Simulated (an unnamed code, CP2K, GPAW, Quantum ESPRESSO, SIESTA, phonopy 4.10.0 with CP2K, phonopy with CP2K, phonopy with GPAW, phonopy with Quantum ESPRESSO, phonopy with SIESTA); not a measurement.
# Zr (Zirconium): modes at Γ in several programs, part 2 of 2

Is this structure of Zr (Zirconium) stable at the zone centre, and do the programs agree?

unnamed code; DFT PBE, scalar-relativistic, plane waves, PAW (first level; the others are named where they enter).

So far, highest optical zone-centre mode (no LO-TO term) (cm⁻¹): step 5 (reference phonons by linear response, PBE) 155; step 8 (from forces to phonons, Quantum ESPRESSO PBE (own cell)) 154; step 11 (force constants by phonopy, GPAW PBE) 154; step 14 (force constants by phonopy, SIESTA PBE DZP) 167.

## (16) Forces on displaced atoms, CP2K GFN1-xTB

Extended tight binding keeps a minimal basis and fitted matrix elements, to save cost against DFT; its parameters were fitted to molecules.

This step: GFN1-xTB tight binding, periodic (CP2K 2026.2).

forces.py reads:

```python
import os
import numpy as np
from ase.io import read, write
from ase.calculators.cp2k import CP2K
from glob import glob

INP = '''&FORCE_EVAL
 &DFT
  &QS
   METHOD xTB
   EPS_DEFAULT 1E-12
   &XTB
    GFN_TYPE 1
    DO_EWALD T
    CHECK_ATOMIC_CHARGES F
   &END
  &END
  &POISSON
   &EWALD
    EWALD_TYPE SPME
    ALPHA 1.0
    GMAX 75
   &END
  &END
  &KPOINTS
   SCHEME MONKHORST-PACK 15 15 8
   GAMMA_CENTERED T
  &END
  &SCF
   EPS_SCF 1E-6
   SCF_GUESS ATOMIC
   ADDED_MOS 8
   &DIAGONALIZATION
   &END
   &MIXING
    METHOD BROYDEN_MIXING
    ALPHA 0.2
    NBUFFER 10
   &END
   &SMEAR
    METHOD FERMI_DIRAC
    ELECTRONIC_TEMPERATURE 1160
   &END
  &END
 &END
&END'''

def calculator(label):
    return CP2K(command='mpirun -n 4 cp2k.psmp -s', label=label, xc=None, basis_set=None, basis_set_file=None, potential_file=None,
                pseudo_potential=None, cutoff=None, max_scf=200, poisson_solver=None, stress_tensor=False, print_level='MEDIUM', inp=INP)

forces = []
for name in sorted(glob('POSCAR-*')):
    atoms = read(name, format='vasp')
    atoms.calc = calculator(name.replace('POSCAR', 'disp'))
    forces.append(atoms.get_forces())
    print(name, 'energy', round(atoms.get_potential_energy(), 6), 'eV  largest force', round(float(abs(forces[-1]).max()), 5), 'eV/A', flush=True)
    atoms.calc.close()
np.save('forces.npy', np.array(forces))
```

POSCAR reads:

```
Zr
 1.0000000000000000
     3.2317805790864385   -0.0000000000288585    0.0000000000000000
    -1.6158902895182270    2.7988040809604691    0.0000000000000000
     0.0000000000000000    0.0000000000000000    5.1701785467040864
 Zr 
   2
Direct
  0.3333333333333333  0.6666666666666666  0.2500000000000000
  0.6666666666666665  0.3333333333333333  0.7500000000000000
```

displace.py reads:

```python
import phonopy
from phonopy.interface.calculator import read_crystal_structure, write_supercells_with_displacements

cell, info = read_crystal_structure('POSCAR', interface_mode='vasp')
ph = phonopy.Phonopy(cell, supercell_matrix=[1, 1, 1], primitive_matrix='P')
ph.generate_displacements(distance=0.03)
write_supercells_with_displacements('vasp', ph.supercell, ph.supercells_with_displacements)
ph.save('phonopy_disp.yaml')
print(len(ph.supercells_with_displacements), 'displaced supercells of', len(ph.supercell), 'atoms')
```

Command:

```sh
$ python displace.py
$ python forces.py
```

Numbers from this step:

| Item | Value |
| --- | --- |
| net force left over, by displaced cell | 0 eV/Å |

The largest force component is 0.29 eV/Å.

## (17) Force constants by phonopy, CP2K GFN1-xTB

phonons.py reads:

```python
import numpy as np
import phonopy

ph = phonopy.load('phonopy_disp.yaml', produce_fc=False, is_nac=False)
f = np.load('forces.npy')
ph.forces = f - f.mean(axis=1, keepdims=True)
ph.produce_force_constants()
ph.symmetrize_force_constants()
ph.run_qpoints([[0, 0, 0]])
print('THz', np.round(ph.qpoints.frequencies[0], 3))
ph.set_irreps([0, 0, 0], degeneracy_tolerance=0.05)
ph.show_irreps()
```

Command:

```sh
$ python phonons.py
```

Worked out from the results:

```yaml
highest_optical_zone_centre_mode_no_lo_to_term: 260.4 cm⁻¹
lowest_optical_zone_centre_mode: 113.3 cm⁻¹
```

No LO-TO term; unit eigenvectors of the mass-weighted matrix. Modes at Γ:

| mode | frequency (cm⁻¹) |
| --- | --- |
| 1 | 0.0 |
| 2 | 0.0 |
| 3 | 0.0 |
| 4 | 113.3 |
| 5 | 113.3 |
| 6 | 260.4 |

The highest optical mode goes from 155 cm⁻¹ in the first level to 260 cm⁻¹ in the same cell, which was relaxed with PBE and not with GFN1-xTB.

## (18) Side by side: unnamed-code PBE and CP2K GFN1-xTB

Numbers from this step:

* root-mean-square difference: 70.29 cm⁻¹
* largest difference: 105.7 cm⁻¹

Mode numbers are those of the first run; the acoustic modes at Γ are left out. Frequencies side by side, by row:

| q (reciprocal lattice) | mode | unnamed-code PBE (cm⁻¹) | CP2K GFN1-xTB (cm⁻¹) |
| --- | --- | --- | --- |
| 0 0 0 | 4 | 70.63 | 113.3 |
| 0 0 0 | 5 | 70.63 | 113.3 |
| 0 0 0 | 6 | 154.7 | 260.4 |

The largest difference on the solved modes is 105.7 cm⁻¹, 68 % of the first level's highest frequency, between 155 and 260 cm⁻¹ as paired by rank.

## (19) All levels side by side

Results are set side by side.

Optical modes at the zone centre, no LO-TO term. Levels:

```
                                            level  volume (Å³/atom)  highest (cm⁻¹)  median (cm⁻¹)  lowest optical (cm⁻¹)  imaginary modes  CPU time (s)
                                      unnamed PBE             23.38           154.7           70.6                   70.6                0          47.2
Quantum ESPRESSO PBE GBRV ultrasoft 40 (own cell)             23.39           154.3           70.5                   70.5                0             -
                                     GPAW PBE 500             23.38           153.9           71.1                   71.1                0             -
                                   SIESTA PBE DZP             23.38           167.4           73.7                   73.7                0             -
                                    CP2K GFN1-xTB             23.38           260.4          113.3                  113.3                0             -
```

The highest mode spans 153.9 to 260.4 cm⁻¹ over the rows.

## (20) What came out

```json
{"space group after relaxation": "P6_3/mmc", "volume per atom": "23.4 Å³", "highest and lowest optical mode, unnamed-code PBE": "155 and 71 cm⁻¹", "highest and lowest optical mode, Quantum ESPRESSO PBE GBRV ultrasoft 40 (own cell)": "154 and 70 cm⁻¹", "highest and lowest optical mode, GPAW PBE 500": "154 and 71 cm⁻¹", "highest and lowest optical mode, SIESTA PBE DZP": "167 and 74 cm⁻¹", "highest and lowest optical mode, CP2K GFN1-xTB": "260 and 113 cm⁻¹", "highest optical zone-centre mode (no LO-TO term) (first level)": "154.7 cm⁻¹"}
```

What this shows: With unnamed-code PBE the optical modes of Zr (Zirconium) at the zone centre run from 71 to 155 cm⁻¹, so it is stable at Γ. In the first level's cell, GPAW PBE 500 misses unnamed-code PBE by 0.39 %, and CP2K GFN1-xTB, the farthest, misses it by 45 % of its highest frequency (root mean square). Each in its own relaxed cell, Quantum ESPRESSO PBE GBRV ultrasoft 40 misses unnamed-code PBE by 0.18 % of its highest frequency (root mean square). Of the further levels Quantum ESPRESSO PBE GBRV ultrasoft 40 (own cell) and GPAW PBE 500 stand closest, 0.34 % apart by the same measure. Where modes are paired by rank, a crossing of modes can hide larger changes than these shares show. No row of the table has an imaginary mode at the zone centre; other wavevectors were not solved. Fitted and semiempirical models are trusted only near the systems that they were fitted to. These are harmonic frequencies at zero temperature: anharmonic shifts and linewidths and thermal expansion are left out. In a metal the frequencies hang on the k mesh and the smearing, most of all near Kohn anomalies. The electrons are smeared by 0.0999611 and 0.1 eV in the forces, which acts like an electron temperature; in a metal or semimetal, modes can move by several per cent with it and with the k mesh.

[Host names and launcher messages were left out of these logs when they were recorded.]

[Logs are printed without paths, hosts, clocks, repeated set-up lines and the standing remarks that a program may print on its own settings, such as how far it seeks lower states.]

[Hosts, paths, dates, database ids (printed as entryN), source tags and the programs' standing remarks are cut or masked in the printed files.]

[This study's Quantum ESPRESSO runs used version 7.5.]
